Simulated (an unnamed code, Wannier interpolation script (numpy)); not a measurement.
# HfTc: Hall response at cheaper and tighter settings

Aim: repeat the whole chain for HfTc with tighter settings, and see what each step buys.

Calculated with the unnamed code; PBE, plane waves, spinors with spin–orbit coupling; Wannier interpolation.

### 1. Starting point

The structure is cubic, space group Pm-3m (No. 221). The conventional cell has a = 3.270 Å, b = 3.270 Å, c = 3.270 Å, α = 90.00°, β = 90.00°, γ = 90.00°. Nearest to Hf lie 8 Tc at 2.83 Å. Nearest to Tc lie 8 Hf at 2.83 Å. Farther neighbours are not listed.

The cell is taken from the Crystallography Open Database. 

### 2. SCF on spinors, the unnamed code

Without spin–orbit coupling the spin Hall conductivity of a non-magnetic crystal vanishes, so the run uses two-component states. It also sets the energy scale for the windows of the Wannier step. A path through the zone is solved too, as a test for the model.

Contents of input.yaml:

```yaml
crystal:
  lattice:
    - [3.27, 0.0, 0.0]
    - [0.0, 3.27, 0.0]
    - [0.0, 0.0, 3.27]
  atoms:
    - { symbol: Hf, position: [0.0, 0.0, 0.0] }
    - { symbol: Tc, position: [0.5, 0.5, 0.5] }
kpoints:
  mp_grid: { grid: [5, 5, 5] }
  band_path:
    path:
      - [0.0, 0.0, 0.0]
      - [0.0, 0.5, 0.0]
      - [0.5, 0.5, 0.0]
      - [0.0, 0.0, 0.0]
      - [0.5, 0.5, 0.5]
      - [0.0, 0.5, 0.0]
    npoints: 15
scf:
  occupations: { method: fermi_dirac, width: 0.05 }
  n_extra_bands: 27
  max_iter: 120
hamiltonian:
  xc: pbe
magnetization:
  noncollinear: true
  spin_orbit: true
output:
  write_bands: true
  eigenvalues: true
checkpoint:
  write: ck
```

The run is started by

```bash
dft run input.yaml --threads 4 --pin off --max-ram 9216MiB --backend cpu --events-out ev --progress --plain --runs-dir out
```

Numbers of over 12 decimals in the logs are rounded to 6 here.

The log of the run:

```text
scf.n_extra_bands = 27 over 41 filled bands (N_el = 41.0): the run solves 68 bands
Engine: dft, x86_64-unknown-linux-gnu
Pseudopotentials: kind: paw_fr
Pseudopotential: Hf, paw_fr, valence charge 26, recommended cutoff 420 eV (normal), Hf.paw#standard-fr
Pseudopotential: Tc, paw, valence charge 15, recommended cutoff 500 eV (normal), Tc.paw
Functional definition: PBE
  parameter kappa = 0.804
[...]
k-point 0: bands = [... 37 lower, 21.0601, 21.0601, 21.0601, 21.2605, 21.2605, 24.7052, 24.7052, 24.7052, ... 23 higher]
  k-point 1: bands = [... 37 lower, 20.9575, 21.0897, 21.0897, 21.4145, 21.4145, 23.6976, 23.6976, 24.9590, ... 23 higher]
  k-point 2: bands = [... 37 lower, 20.8771, 21.0904, 21.0904, 21.7701, 21.7701, 21.9560, 21.9560, 23.7984, ... 23 higher]
  k-point 9: bands = [... 37 lower, 20.2712, 20.4449, 20.4449, 20.5227, 20.5227, 23.5127, 23.5127, 23.5324, ... 23 higher]
[key lines of the parts left out:]
SCF converged after 9 iterations
Magnetization: |M| = 0.0000 μB,  M = (+0.0000, +0.0000, +0.0000) μB
Free energy (F): -21139.327873 eV
Fermi energy:    21.336674 eV
```

The job ended after 5.2 s (4 threads of Intel Xeon Gold 6455B (Sapphire Rapids), shared host; peak memory 0.68 GiB; 19 s of CPU time).

This step gave:

```yaml
fermi_energy: 21.34 eV
```

The run, held to time reversal, converged; its Fermi energy lies at 21.34 eV on this program's zero.

### 3. Wannier functions

The dense sums are done on a tight-binding model made from this coarse mesh. The frozen window covers the Fermi energy, where the model has to be best; the outer window reaches high to give the trial orbitals states to project on.

Trial orbitals: Hf 6s, Hf 6p, Hf 5d, Tc 5s, Tc 5p and Tc 4d (36 spinor functions). The windows are counted from the Fermi energy of the run before: outer to 36.9 eV above it, frozen to 2.0 eV.

input.yaml, the sections that differ from step 2:

```yaml
kpoints:
  mp_grid: { grid: [5, 5, 5] }
checkpoint:
  read: ck
output:
  wannier:
    kmesh: [4, 4, 4]
    projections:
      - { species: Hf, l: s, shell: 6 }
      - { species: Hf, l: p, shell: 6 }
      - { species: Hf, l: d, shell: 5 }
      - { species: Tc, l: s, shell: 5 }
      - { species: Tc, l: p, shell: 5 }
      - { species: Tc, l: d, shell: 4 }
    seedname: w
    disentanglement: { window: [14.31, 58.27], frozen_window: [14.31, 23.34] }
# crystal, scf, hamiltonian, magnetization: as in step 2
```

The log of the run:

```text
Hf: the file doesn't list 6p, so it is added from the neutral free atom; the dataset's partial waves leave at most 7.4e-4 of an orbital's norm unspanned inside its sphere
Tc: the file doesn't list 5p, so it is added from the neutral free atom; the dataset's partial waves leave at most 2.9e-5 of an orbital's norm unspanned inside its sphere
[...]
Crystal: 2 atoms, lattice volume = 34.966 Å³
[...]
k-point 0: bands = [... 37 lower, 21.0601, 21.0601, 21.0601, 21.2605, 21.2605, 24.7052, 24.7052, 24.7052, ... 23 higher]
  k-point 1: bands = [... 37 lower, 20.9575, 21.0897, 21.0897, 21.4145, 21.4145, 23.6977, 23.6977, 24.9590, ... 23 higher]
  k-point 2: bands = [... 37 lower, 20.8771, 21.0905, 21.0905, 21.7701, 21.7701, 21.9560, 21.9560, 23.7985, ... 23 higher]
  k-point 9: bands = [... 37 lower, 20.2713, 20.4449, 20.4449, 20.5227, 20.5227, 23.5127, 23.5127, 23.5324, ... 23 higher]
[key lines of the parts left out:]
SCF converged after 2 iterations
Magnetization: |M| = 0.0000 μB,  M = (+0.0000, +0.0000, +0.0000) μB
Free energy (F): -21139.327873 eV
Fermi energy:    21.336683 eV
```

The job ended after 12 s (4 threads; peak memory 0.89 GiB; 37 s of CPU time).

The run warns that some states missed the solver's threshold; the test on the path below shows whether that reached the model.

The run wrote the overlaps, projections and energies for the next step.

### 4. Interpolation on dense meshes

Now the model is summed over the zone. Several meshes show the convergence; the finer ones use the symmetry of the state to skip equivalent points.

A script picks the subspace from the projections, lowers the spread by a short descent, and takes spin and orbital operators from the orthonormalised projections. Pairs of states closer than 0.02 eV are damped in the spin and orbital sums (the key broadening serves the optics alone). Meshes are rounded to multiples of the Wannier mesh, and the results are averaged over the point group, which imposes its zeros and equalities. The tops of the windows are set anew from the energies on the Wannier mesh. 

Contents of berry.in:

```
seed = w
model = projections
fermi_energy = 21.33667
temperature = 300
threads = 4
electrons = 11
meshes = 24 24 24  52 52 52  76 76 76
reduce_mesh = true
outer_window = 14.31 57.80
frozen_window = 14.31 23.34
subspace_iterations = 15
spread_steps = 150
start = atomic
broadening = 0.05
bands_file = bands.tsv
path = 0 0 0  0 0.5 0  0.5 0.5 0  0 0 0  0.5 0.5 0.5  0 0.5 0
check_window = 1.5
```

The run is started by

```bash
python berry.py berry.in
```

The log of the run:

```text
Wannier interpolation of Berry-phase quantities

 bands 102, functions 36, k-points 64 (4 4 4), neighbours 6
 states in the outer window: 60 to 70; frozen: 12 to 16
 subspace: Omega_I = 35.1036 A^2 after 15 iterations; least singular value of the projections 4.12e-02; spread descent 42 steps; share on the trial orbitals 0.9847
 total spread 56.7529 A^2
   n      centre (A)                     spread (A^2)
   1    0.0000    0.0000    0.0000     1.8057
   2    0.0000    0.0000    0.0000     1.8057
   3    0.0000    0.0000    0.0000     2.4452
   4    0.0000    0.0000    0.0000     2.4452
   5    0.0000    0.0000    0.0000     2.4449
   6    0.0000    0.0000    0.0000     2.4449
[...]
sums are averaged over 96 operations of the point group (48 with time reversal)
 Fermi level of the model for 11 electrons at 300 K: 21.3224 eV (-14 meV from the typed one)

 bands on the path within 1.5 eV of the Fermi level: miss against the run's own, r.m.s. 36.1 meV, largest 168 meV (908 levels)
 model ready after 7 s

 anomalous Hall conductivity at the Fermi level (S/cm)
   mesh            T = 0: yz          zx          xy    |  T: yz          zx          xy       seconds   points summed
   24   24   24          0.0         0.0         0.0  |         0.0         0.0         0.0       7.9     13824
   52   52   52          0.0         0.0         0.0  |         0.0         0.0         0.0       3.5      5376
   76   76   76          0.0         0.0         0.0  |         0.0         0.0         0.0       8.1     14080
 mesh 24 24 24: spin Hall z:xy x:yz y:zx     -69.6     -69.6     -69.6; orbital    2955.0    2955.0    2955.0; Nernst   0.000   0.000   0.000
 mesh 52 52 52: spin Hall z:xy x:yz y:zx     -70.5     -70.5     -70.5; orbital    2961.9    2961.9    2961.9; Nernst   0.000   0.000   0.000
 mesh 76 76 76: spin Hall z:xy x:yz y:zx     -70.6     -70.6     -70.6; orbital    2961.4    2961.4    2961.4; Nernst   0.000   0.000   0.000
 largest part removed by the averaging on the shifted mesh 24 24 24 (noise of model and mesh): ahc 0, shc 6, ohc 10

 at the Fermi level, T = 300 K: states below 11.001, density of states 1.561 /eV a cell
[...]
plasma energies xx yy zz (eV):    7.255    7.255    7.255
[...]
spin Hall conductivity ((hbar/e) S/cm); rows current, columns field
   x         0.0        0.0        0.0
             0.0        0.0      -70.6
             0.0       70.6        0.0
   y         0.0        0.0       70.6
             0.0        0.0        0.0
           -70.6        0.0        0.0
   z         0.0      -70.6        0.0
            70.6        0.0        0.0
             0.0        0.0        0.0
 orbital (atom-centred) Hall conductivity ((hbar/e) S/cm); rows current, columns field
   x         0.0        0.0        0.0
             0.0        0.0     2961.4
             0.0    -2961.4        0.0
   y         0.0        0.0    -2961.4
             0.0        0.0        0.0
          2961.4        0.0        0.0
   z         0.0     2961.4        0.0
         -2961.4        0.0        0.0
             0.0        0.0        0.0
[...]
done after 27 s
```

Elapsed: 27 s, on 4 threads; peak memory 0.36 GiB.

The model follows the run's bands within 1.5 eV of the Fermi energy to 36 meV r.m.s. and 168 meV at worst, inside the 50 and 400 meV that were set as limits.

On the meshes from coarse to fine the spin Hall component z:xy at 300 K reads -70, -70 and -71 (hbar/e) S/cm. The last step changes it by under 1 %, so at the Fermi energy the sum has settled for this model.

T = 300 K, mesh [76, 76, 76]. Spin Hall conductivity, z:xy = x:yz = y:zx against shift of the Fermi energy, zero at the neutral filling:

shift of the Fermi energy (eV), spin Hall conductivity, z:xy = x:yz = y:zx ((hbar/e) S/cm) and a bar from the least value:
```
    -1.50       -181 ###########
    -1.40       -267 #########
    -1.35       -294 ########
    -1.25       -419 #####
    -1.20       -451 ####
    -1.10       -533 ##
    -1.00       -630 
    -0.95       -525 ##
    -0.85        -55 ##############
    -0.75        420 #########################
    -0.70        566 ############################
    -0.60        638 ##############################
    -0.55        628 ##############################
    -0.45        396 ########################
    -0.35         79 #################
    -0.30        -11 ###############
    -0.20        -82 #############
    -0.10       -100 #############
    -0.05        -92 #############
     0.00        -71 #############
     0.05        -51 ##############
     0.10        -37 ##############
     0.20        -14 ###############
     0.30         11 ###############
     0.35         24 ###############
     0.45         56 ################
     0.55         83 #################
     0.60         77 #################
     0.70         64 ################
     0.75         64 ################
     0.85         68 #################
     0.95         74 #################
     1.00         78 #################
     1.10         86 #################
     1.20         96 #################
     1.25        102 #################
     1.35        114 ##################
     1.40        122 ##################
     1.50        142 ##################
```

### 5. The state with spin–orbit coupling, the unnamed code

The chain is run anew with the self-consistent mesh and the top of the frozen window raised together, so their effects aren't told apart.

input.yaml, the sections that differ from step 3:

```yaml
kpoints:
  mp_grid: { grid: [7, 7, 7] }
  band_path:
    path:
      - [0.0, 0.0, 0.0]
      - [0.0, 0.5, 0.0]
      - [0.5, 0.5, 0.0]
      - [0.0, 0.0, 0.0]
      - [0.5, 0.5, 0.5]
      - [0.0, 0.5, 0.0]
    npoints: 15
output:
  write_bands: true
  eigenvalues: true
checkpoint:
  write: ck
# crystal, scf, hamiltonian, magnetization: as in step 3
```

The run is started by

```bash
dft run input.yaml --threads 4 --pin off --max-ram 9216MiB --backend cpu --events-out ev --progress --plain --runs-dir out
```

The log of the run:

```text
[...]
Crystal: 2 atoms, lattice volume = 34.966 Å³
Basis set: ecut = 500 eV, 895 PW (Γ)
Bands: 68, of which v1, the nominal top of the filled ones, is band 41 counted from 1 (40 counted from 0)
Symmetry: 48 space group operations + 48 with time reversal
[...]
k-points: 20 of 343
Projection manifold: j_resolved (fully-relativistic pseudo-atomic orbitals)
[...]
k-point 0: bands = [... 37 lower, 21.0604, 21.0604, 21.0604, 21.2609, 21.2609, 24.7035, 24.7035, 24.7035, ... 23 higher]
  k-point 1: bands = [... 37 lower, 21.0005, 21.0967, 21.0967, 21.3156, 21.3156, 24.1559, 24.1559, 24.8651, ... 23 higher]
  k-point 2: bands = [... 37 lower, 20.9041, 21.0752, 21.0752, 21.6294, 21.6294, 22.8817, 22.8817, 24.6265, ... 23 higher]
  k-point 19: bands = [... 37 lower, 20.4567, 20.5116, 20.5116, 20.5655, 20.5655, 23.3532, 23.3532, 23.3653, ... 23 higher]
[key lines of the parts left out:]
SCF converged after 9 iterations
Magnetization: |M| = 0.0000 μB,  M = (+0.0000, +0.0000, +0.0000) μB
Free energy (F): -21139.383606 eV
Fermi energy:    21.284748 eV
```

Run time: 5.5 s. Hardware: 4 threads; peak memory 0.67 GiB.

This step gave:

```
Fermi energy : 21.28 eV
```

The run, held to time reversal, converged; its Fermi energy lies at 21.28 eV on this program's zero.

Against the run before, the free energy moves by -28 meV an atom.

### 6. Overlaps and projections

The Wannier step is made anew for this run.

Trial orbitals: Hf 6s, Hf 6p, Hf 5d, Tc 5s, Tc 5p and Tc 4d (36 spinor functions). The windows are counted from the Fermi energy of the run before: outer to 36.9 eV above it, frozen to 3.0 eV.

input.yaml, the sections that differ from step 5:

```yaml
kpoints:
  mp_grid: { grid: [7, 7, 7] }
checkpoint:
  read: ck
output:
  wannier:
    kmesh: [4, 4, 4]
    projections:
      - { species: Hf, l: s, shell: 6 }
      - { species: Hf, l: p, shell: 6 }
      - { species: Hf, l: d, shell: 5 }
      - { species: Tc, l: s, shell: 5 }
      - { species: Tc, l: p, shell: 5 }
      - { species: Tc, l: d, shell: 4 }
    seedname: w
    disentanglement: { window: [14.31, 58.22], frozen_window: [14.31, 24.28] }
# crystal, scf, hamiltonian, magnetization: as in step 5
```

The log of the run:

```text
[...]
Crystal: 2 atoms, lattice volume = 34.966 Å³
Basis set: ecut = 500 eV, 895 PW (Γ)
Bands: 68, of which v1, the nominal top of the filled ones, is band 41 counted from 1 (40 counted from 0)
Symmetry: 48 space group operations + 48 with time reversal
[...]
k-points: 20 of 343
Projection manifold: j_resolved (fully-relativistic pseudo-atomic orbitals)
[...]
k-point 0: bands = [... 37 lower, 21.0604, 21.0604, 21.0604, 21.2609, 21.2609, 24.7036, 24.7036, 24.7036, ... 23 higher]
  k-point 1: bands = [... 37 lower, 21.0005, 21.0967, 21.0967, 21.3157, 21.3157, 24.1560, 24.1560, 24.8651, ... 23 higher]
  k-point 2: bands = [... 37 lower, 20.9041, 21.0752, 21.0752, 21.6294, 21.6294, 22.8817, 22.8817, 24.6265, ... 23 higher]
  k-point 19: bands = [... 37 lower, 20.4567, 20.5116, 20.5116, 20.5655, 20.5655, 23.3532, 23.3532, 23.3653, ... 23 higher]
[key lines of the parts left out:]
SCF converged after 2 iterations
Magnetization: |M| = 0.0000 μB,  M = (+0.0000, +0.0000, +0.0000) μB
Free energy (F): -21139.383606 eV
Fermi energy:    21.284761 eV
```

Elapsed: 11 s, on 4 threads; peak memory 0.89 GiB; 35 s of CPU time.

The run warns that some states missed the solver's threshold; the test on the path below shows whether that reached the model.

The run wrote the overlaps, projections and energies for the next step.

### 7. Interpolation on dense meshes

The script again builds its own model from the overlaps and sums it.

berry.in: that of step 4 with these lines changed.

```diff
@@ -2,3 +2,3 @@
 model = projections
-fermi_energy = 21.33667
+fermi_energy = 21.28475
 temperature = 300
@@ -9,3 +9,3 @@
 outer_window = 14.31 57.80
-frozen_window = 14.31 23.34
+frozen_window = 14.31 24.28
 subspace_iterations = 15
```

The run is started by

```bash
python berry.py berry.in
```

The log of the run:

```text
Wannier interpolation of Berry-phase quantities

 bands 102, functions 36, k-points 64 (4 4 4), neighbours 6
 states in the outer window: 60 to 70; frozen: 12 to 20
 subspace: Omega_I = 35.4229 A^2 after 15 iterations; least singular value of the projections 4.12e-02; spread descent 42 steps; share on the trial orbitals 0.9857
 total spread 57.3642 A^2
   n      centre (A)                     spread (A^2)
   1    0.0000    0.0000    0.0000     1.8243
   2    0.0000    0.0000    0.0000     1.8243
   3    0.0000    0.0000    0.0000     2.4502
   4    0.0000    0.0000    0.0000     2.4502
   5    0.0000    0.0000    0.0000     2.4498
   6    0.0000    0.0000    0.0000     2.4498
[...]
sums are averaged over 96 operations of the point group (48 with time reversal)
 Fermi level of the model for 11 electrons at 300 K: 21.3154 eV (+31 meV from the typed one)

 bands on the path within 1.5 eV of the Fermi level: miss against the run's own, r.m.s. 33.4 meV, largest 166 meV (914 levels)
 model ready after 7 s

 anomalous Hall conductivity at the Fermi level (S/cm)
   mesh            T = 0: yz          zx          xy    |  T: yz          zx          xy       seconds   points summed
   24   24   24          0.0         0.0         0.0  |         0.0         0.0         0.0       8.5     13824
   52   52   52          0.0         0.0         0.0  |         0.0         0.0         0.0       3.6      5376
   76   76   76          0.0         0.0         0.0  |         0.0         0.0         0.0       8.4     14080
 mesh 24 24 24: spin Hall z:xy x:yz y:zx     -75.5     -75.5     -75.5; orbital    3029.9    3029.9    3029.9; Nernst   0.000   0.000   0.000
 mesh 52 52 52: spin Hall z:xy x:yz y:zx     -77.6     -77.6     -77.6; orbital    3037.3    3037.3    3037.3; Nernst   0.000   0.000   0.000
 mesh 76 76 76: spin Hall z:xy x:yz y:zx     -77.2     -77.2     -77.2; orbital    3036.5    3036.5    3036.5; Nernst   0.000   0.000   0.000
 largest part removed by the averaging on the shifted mesh 24 24 24 (noise of model and mesh): ahc 0, shc 6, ohc 8

 at the Fermi level, T = 300 K: states below 11.001, density of states 1.576 /eV a cell
[...]
plasma energies xx yy zz (eV):    7.245    7.245    7.245
[...]
spin Hall conductivity ((hbar/e) S/cm); rows current, columns field
   x         0.0        0.0        0.0
             0.0        0.0      -77.2
             0.0       77.2        0.0
   y         0.0        0.0       77.2
             0.0        0.0        0.0
           -77.2        0.0        0.0
   z         0.0      -77.2        0.0
            77.2        0.0        0.0
             0.0        0.0        0.0
 orbital (atom-centred) Hall conductivity ((hbar/e) S/cm); rows current, columns field
   x         0.0        0.0        0.0
             0.0        0.0     3036.5
             0.0    -3036.5        0.0
   y         0.0        0.0    -3036.5
             0.0        0.0        0.0
          3036.5        0.0        0.0
   z         0.0     3036.5        0.0
         -3036.5        0.0        0.0
             0.0        0.0        0.0
[...]
done after 28 s
```

Elapsed: 28 s, on 4 threads; peak memory 0.36 GiB; 93 s of CPU time.

Counting electrons on the dense mesh moves the Fermi energy by +31 meV from the typed one; the mesh and smearing of the self-consistent run and the miss of the model all enter. All sums of the script use the moved value.

The model follows the run's bands within 1.5 eV of the Fermi energy to 33 meV r.m.s. and 166 meV at worst, inside the 50 and 400 meV that were set as limits.

On the meshes from coarse to fine the spin Hall component z:xy at 300 K reads -76, -78 and -77 (hbar/e) S/cm. The last step changes it by under 1 %, so at the Fermi energy the sum has settled for this model.

[end of part 1 of 2]

[Logs and program files are shortened in this print: banners, set-up blocks, solver, clock and traceback lines can be left out without a mark of their own.]

[Logs are printed without paths, hosts, clocks, repeated set-up lines and the standing remarks that a program may print on its own settings, such as how far it seeks lower states.]

[Hosts, paths, dates, database ids (printed as entryN), source tags and the programs' standing remarks are cut or masked in the printed files.]

[Where a cell is said to come from a database of computed structures, the database is the Materials Project.]

[Lattice constants of own cells that a recipe calls measured were typed without a cited source.]
